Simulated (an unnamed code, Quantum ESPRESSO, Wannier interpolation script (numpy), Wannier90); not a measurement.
# Spin Hall response of GaSb, part 2 of 2

Wanted: a Wannier model of GaSb with spin–orbit coupling and its spin Hall conductivity.

Quantum ESPRESSO and Wannier90; PBE, plane waves, spinors with spin–orbit coupling; Wannier interpolation.

So far. Step 2 (SCF on spinors): The run, held to time reversal, converged; its Fermi energy lies at 8.59 eV on this program's zero.

The database entry behind the starting cell differs from later determinations by our own check (about 0.4 % long), so it need not match the best structure at ambient conditions.

## Step 7: Check of the interpolation

Level of this step: PBE plane-wave DFT on spinors with spin-orbit coupling, PseudoDojo norm-conserving fully relativistic potentials; Wannier interpolation (Wannier90).

Before any sum the model is held against the path.

File w.win:

```
(the same file with)
geninterp = true
```

On the command line:

```bash
$ OMP_NUM_THREADS=1 postw90.x w > geninterp.out
```

The program printed:

```text
[excerpt: banners, tables of k-points and intermediate centres left out]
                                    SYSTEM
                                    ------
                              Lattice Vectors (Ang)
                    a_1     0.000000   3.059000   3.059000
                    a_2     3.059000   0.000000   3.059000
                    a_3     3.059000   3.059000   0.000000
                   Unit Cell Volume:      57.24907  (Ang^3)
                        Reciprocal-Space Vectors (Ang^-1)
                    b_1    -1.027000   1.027000   1.027000
                    b_2     1.027000  -1.027000   1.027000
                    b_3     1.027000   1.027000  -1.027000
 *----------------------------------------------------------------------------*
 |   Site       Fractional Coordinate          Cartesian Coordinate (Ang)     |
 +----------------------------------------------------------------------------+
 | ga   1   0.00000   0.00000   0.00000   |    0.00000   0.00000   0.00000    |
 | sb   1   0.25000   0.25000   0.25000   |    1.52950   1.52950   1.52950    |
 *----------------------------------------------------------------------------*
 *-------------------------------- POSTW90 -----------------------------------*
 |  Number of Wannier Functions               :                16             |
 |  Number of electrons per state             :                 1             |
 |  Scissor shift applied to conduction bands :             0.000             |
 |  Number of valence bands                   :       not defined             |
 |  Fermi energy (eV)                         :             0.000             |
 |  Output verbosity (1=low, 5=high)          :                 1             |
 |  Timing Level (1=low, 5=high)              :                 1             |
[... cut ...]
 |  Global interpolation k-points defined     :                 F             |
 *----------------------------------------------------------------------------*
 *----------------------------------------------------------------------------*
 *------------------------Generic Band Interpolation--------------------------*
 |  Compute Properties at given k-points      :                 T             |
 |  Calculate band gradients                  :                 F             |
 |  Write data into a single file             :                 T             |
 *----------------------------------------------------------------------------*
 *---------------------------------- K-MESH ----------------------------------*
 +----------------------------------------------------------------------------+
 |                    Distance to Nearest-Neighbour Shells                    |
 |                    ------------------------------------                    |
 |          Shell             Distance (Ang^-1)          Multiplicity         |
 |          -----             -----------------          ------------         |
 +----------------------------------------------------------------------------+
 | The b-vectors are chosen automatically                                     |
 | The following shells are used:                       1                     |
 +----------------------------------------------------------------------------+
 |                        Shell   # Nearest-Neighbours                        |
 |                        -----   --------------------                        |
 |                          1               8                                 |
 +----------------------------------------------------------------------------+
 | Completeness relation is fully satisfied [Eq. (B1), PRB 56, 12847 (1997)]  |
 +----------------------------------------------------------------------------+
 |                  b_k Vectors (Ang^-1) and Weights (Ang^2)                  |
 |                  ----------------------------------------                  |
 |            No.         b_k(x)      b_k(y)      b_k(z)        w_b           |
 |            ---        --------------------------------     --------        |
 +----------------------------------------------------------------------------+
 |                           b_k Directions (Ang^-1)                          |
 |                           -----------------------                          |
 |            No.           x           y           z                         |
 |            ---        --------------------------------                     |
 +----------------------------------------------------------------------------+
 Reading restart information from file w.chk :
 written on   at 19:31:24 ... done
 *---------------------------------------------------------------------------*
 |                      Generic Band Interpolation routines                  |
 *---------------------------------------------------------------------------*
 |                                All done.                                  |
 *---------------------------------------------------------------------------*
 *===========================================================================*
 *===========================================================================*
 All done: postw90 exiting
```

Wannier model against the run's bands. The electronic bands at the labelled points (eV, zero at the Fermi level; # counts the bands kept):

```tsv
point	#3	#4	#5	#6	#7	#8	#9	#10
Γ	-0.17	-0.17	0.01	0.01	0.01	0.01	2.41	2.41
halfway	-2.04	-2.04	-1.75	-1.75	1.04	1.04	2.50	2.50
X	-2.93	-2.93	-2.68	-2.68	0.69	0.69	1.03	1.03
halfway	-3.35	-3.18	-2.72	-2.69	0.77	0.83	1.88	1.94
U	-3.80	-3.58	-2.47	-2.44	0.84	0.89	3.62	3.77
halfway	-3.79	-3.53	-2.96	-2.85	2.84	3.13	3.60	3.66
K	-3.80	-3.58	-2.47	-2.44	0.84	0.89	3.62	3.77
halfway	-2.93	-2.71	-1.00	-0.97	1.75	1.89	3.68	3.70
Γ	-0.17	-0.17	0.01	0.01	0.01	0.01	2.41	2.41
halfway	-1.15	-1.15	-0.72	-0.72	0.59	0.59	3.37	3.37
L	-1.59	-1.59	-1.18	-1.18	0.19	0.19	3.49	3.49
```

The same for DFT:

```tsv
point	#3	#4	#5	#6	#7	#8	#9	#10
Γ	-0.17	-0.17	0.01	0.01	0.01	0.01	2.41	2.41
X	-2.93	-2.93	-2.68	-2.68	0.69	0.69	1.03	1.03
U	-3.95	-3.75	-2.42	-2.40	1.17	1.20	3.59	3.72
K	-3.95	-3.75	-2.42	-2.40	1.17	1.20	3.59	3.72
Γ	-0.17	-0.17	0.01	0.01	0.01	0.01	2.41	2.41
L	-1.59	-1.59	-1.18	-1.18	0.19	0.19	3.47	3.47
```

Read from the output:

- miss along the path near the Fermi energy, r.m.s.: 0.096 eV
- miss along the path near the Fermi energy, largest: 0.3273 eV

## Step 8: Interpolation on dense meshes

Now the model is summed over the zone. Several meshes show the convergence; the finer ones use the symmetry of the state to skip equivalent points.

A script takes Wannier90's subspace and gauge as they are, with no iterations of its own, and reads the exact spin matrices. Pairs of states closer than 0.02 eV are damped in the spin and orbital sums (the key broadening serves the optics alone). Meshes are rounded to multiples of the Wannier mesh, and the results are averaged over the point group, which imposes its zeros and equalities. 

File berry.in:

```
seed = w
model = wannier90
reduce_mesh = true
fermi_energy = 8.58517
temperature = 100
threads = 2
electrons = 8
meshes = 28 28 28  60 60 60  88 88 88
outer_window = -3.31 17.89
frozen_window = -3.31 11.11
broadening = 0.05
plane = -0.5 -0.0 -0.5  1 0 0  0 0 1
plane_points = 61
node_window = 0.2
node_mesh = 14
```

On the command line:

```bash
$ python berry.py berry.in
```

The program printed:

```text
Wannier interpolation of Berry-phase quantities

 bands 26, functions 16, k-points 64 (4 4 4), neighbours 8
 states in the outer window: 16 to 22; frozen: 8 to 12
 subspace: Omega_I = 30.3831 A^2 [...]; least singular value of the projections 2.97e-01; [...]; share on the trial orbitals 0.9765
 total spread 46.7029 A^2
   n      centre (A)                     spread (A^2)
   1    0.0000    0.0000    0.0000     1.7678
   2    0.0000    0.0000    0.0000     1.7678
   3    0.0000    0.0000    0.0000     3.5598
   4    0.0000    0.0000    0.0000     3.5598
   5    0.0000    0.0000    0.0000     3.5601
   6    0.0000    0.0000    0.0000     3.5601
[...]
sums are averaged over 48 operations of the point group (24 with time reversal)
 Fermi level of the model for 8 electrons at 100 K: 8.6077 eV (+22 meV from the typed one)
 model ready after 1 s

 anomalous Hall conductivity at the Fermi level (S/cm)
   mesh            T = 0: yz          zx          xy    |  T: yz          zx          xy       seconds   points summed
   28   28   28          0.0         0.0         0.0  |         0.0         0.0         0.0       6.0     21952
   60   60   60          0.0         0.0         0.0  |         0.0         0.0         0.0       2.2      7680
   88   88   88          0.0         0.0         0.0  |         0.0         0.0         0.0       5.7     20992
 mesh 28 28 28: spin Hall z:xy x:yz y:zx       0.9       0.9       0.9; orbital   -1124.3   -1124.3   -1124.3; Nernst   0.000   0.000   0.000
 mesh 60 60 60: spin Hall z:xy x:yz y:zx       1.8       1.8       1.8; orbital   -1121.9   -1121.9   -1121.9; Nernst   0.000   0.000   0.000
 mesh 88 88 88: spin Hall z:xy x:yz y:zx      -0.1      -0.1      -0.1; orbital   -1126.5   -1126.5   -1126.5; Nernst   0.000   0.000   0.000
 largest part removed by the averaging on the shifted mesh 28 28 28 (noise of model and mesh): ahc 1, shc 9, ohc 10

 at the Fermi level, T = 100 K: states below 8.000, density of states 0.001 /eV a cell
[...]
plasma energies xx yy zz (eV):    0.029    0.029    0.029
[...]
spin Hall conductivity ((hbar/e) S/cm); rows current, columns field
   x         0.0        0.0        0.0
             0.0        0.0       -0.1
             0.0        0.1        0.0
   y         0.0        0.0        0.1
             0.0        0.0        0.0
            -0.1        0.0        0.0
   z         0.0       -0.1        0.0
             0.1        0.0        0.0
             0.0        0.0        0.0
 orbital (atom-centred) Hall conductivity ((hbar/e) S/cm); rows current, columns field
   x         0.0        0.0        0.0
             0.0        0.0    -1126.5
             0.0     1126.5        0.0
   y         0.0        0.0     1126.5
             0.0        0.0        0.0
         -1126.5        0.0        0.0
   z         0.0    -1126.5        0.0
          1126.5        0.0        0.0
             0.0        0.0        0.0
[...]
curvature map on 61 x 61 points: largest |Omega| x y z (A^2)       37.8        0.0       37.9

 touching points of neighbouring bands within 0.2 eV: 7 found (0 s; the search isn't exhaustive)
    k (fractional)              lower band  E-EF (eV)  Chern number
   0.0205   0.0090   0.0090        7      -0.026 line or unresolved
   0.0792   0.0830   0.0831        7      -0.167 line or unresolved
  -0.0510  -0.0591  -0.0591        7      -0.097 line or unresolved
  -0.4780   0.0000   0.0000        9       0.171 line or unresolved
   0.0000  -0.4779   0.0000        9       0.171 line or unresolved
   0.0000   0.0000  -0.4762        9       0.172 line or unresolved
   0.0000   0.0000   0.0000        8      -0.016 line or unresolved

 done after 16 s
```

Wall time 17 s (2 threads); peak memory 0.12 GiB; 32 s of CPU time.

The model misses the run's bands near the Fermi energy by more than 50 meV r.m.s. or 400 meV, so its sums are not taken as properties.

This step gave:

| Quantity | Value |
| --- | --- |
| least singular value of the projections | 0.2966 |
| miss along the path near the Fermi energy, r.m.s. | 0.096 eV |
| miss along the path near the Fermi energy, largest | 0.3273 eV |

## Step 9: Spin Hall conductivity by postw90

postw90 gives one component by its own formula, as a check of size and sign.

File w.win:

```
(the same file with)
berry = true
berry_task = shc
shc_method = qiao
berry_kmesh = 28 28 28
shc_alpha = 1
shc_beta = 2
shc_gamma = 3
kubo_adpt_smr = false
kubo_smr_fixed_en_width = 0.05
fermi_energy_min = 7.5852
fermi_energy_max = 9.5852
fermi_energy_step = 0.1
```

On the command line:

```bash
$ OMP_NUM_THREADS=1 mpirun -n 2 postw90.x w > shc.out
```

The program printed:

```text
[excerpt: banners, tables of k-points and intermediate centres left out]
                                    SYSTEM
                                    ------
                              Lattice Vectors (Ang)
                    a_1     0.000000   3.059000   3.059000
                    a_2     3.059000   0.000000   3.059000
                    a_3     3.059000   3.059000   0.000000
                   Unit Cell Volume:      57.24907  (Ang^3)
                        Reciprocal-Space Vectors (Ang^-1)
                    b_1    -1.027000   1.027000   1.027000
                    b_2     1.027000  -1.027000   1.027000
                    b_3     1.027000   1.027000  -1.027000
 *----------------------------------------------------------------------------*
 |   Site       Fractional Coordinate          Cartesian Coordinate (Ang)     |
 +----------------------------------------------------------------------------+
 | ga   1   0.00000   0.00000   0.00000   |    0.00000   0.00000   0.00000    |
 | sb   1   0.25000   0.25000   0.25000   |    1.52950   1.52950   1.52950    |
 *----------------------------------------------------------------------------*
 *-------------------------------- POSTW90 -----------------------------------*
 |  Number of Wannier Functions               :                16             |
 |  Number of electrons per state             :                 1             |
 |  Scissor shift applied to conduction bands :             0.000             |
 |  Number of valence bands                   :       not defined             |
 |  Fermi energy     :      21 steps from    7.585 to    9.585 eV             |
 |  Output verbosity (1=low, 5=high)          :                 1             |
 |  Timing Level (1=low, 5=high)              :                 1             |
[... cut ...]
 +----------------------------------------------------------------------------+
 | Completeness relation is fully satisfied [Eq. (B1), PRB 56, 12847 (1997)]  |
 +----------------------------------------------------------------------------+
 |                  b_k Vectors (Ang^-1) and Weights (Ang^2)                  |
 |                  ----------------------------------------                  |
 |            No.         b_k(x)      b_k(y)      b_k(z)        w_b           |
 |            ---        --------------------------------     --------        |
 +----------------------------------------------------------------------------+
 |                           b_k Directions (Ang^-1)                          |
 |                           -----------------------                          |
 |            No.           x           y           z                         |
 |            ---        --------------------------------                     |
 +----------------------------------------------------------------------------+
 Reading restart information from file w.chk :
 written on   at 19:31:24 ... done
 Reading overlaps from w.mmn in get_AA_R
 Reading spin matrices from w.spn in get_SS_R : Created
 Reading spin matrices from w.spn in get_SHC_R : Created
 Reading overlaps from w.mmn in get_SHC_R
 Properties calculated in module  b e r r y
   * Spin Hall Conductivity
     Qiao's SHC (Phys.Rev.B 98.214402)
     Fermi energy scan
 Calculation started
   k-points       wall      diff
 Interpolation grid: 28 28 28
 Using fixed smearing
       fixed smearing width    0.050 eV
 Output data files related to Spin Hall conductivity:
   * w-shc-fermiscan.dat
 All done: postw90 exiting
```

T = 0 K, mesh [28, 28, 28]. Table of spin Hall conductivity, z:xy by shift of the Fermi energy, zero at the Fermi energy typed for the model:

```tsv
shift of the Fermi energy (eV)	spin Hall conductivity, z:xy ((hbar/e) S/cm)
-1.000	179
-0.900	257
-0.800	135
-0.700	132
-0.600	31.3
-0.500	156
-0.400	286
-0.300	300
-0.200	306
-0.100	333
0.000	422
0.100	388
0.200	389
0.300	466
0.400	352
0.500	272
0.600	418
0.700	533
0.800	73.3
0.900	-16.7
1.000	-46.2
```

The scan is centred on the Fermi energy typed for the model. At zero temperature and on this coarse mesh it is a rough check.

## Step 10: What came out

```json
{"Hall conductivities": "none obtained"}
```

**Reading.** No Hall value is taken from this chain: the model missed its limits, as told above.

[Logs and program files are shortened in this print: banners, set-up blocks, solver, clock and traceback lines can be left out without a mark of their own.]

[Logs are printed without paths, hosts, clocks, repeated set-up lines and the standing remarks that a program may print on its own settings, such as how far it seeks lower states.]

[Hosts, paths, dates, database ids (printed as entryN), source tags and the programs' standing remarks are cut or masked in the printed files.]

[Where a cell is said to come from a database of computed structures, the database is the Materials Project.]

[Lattice constants of own cells that a recipe calls measured were typed without a cited source.]

[This study's Quantum ESPRESSO runs used version 7.5.]
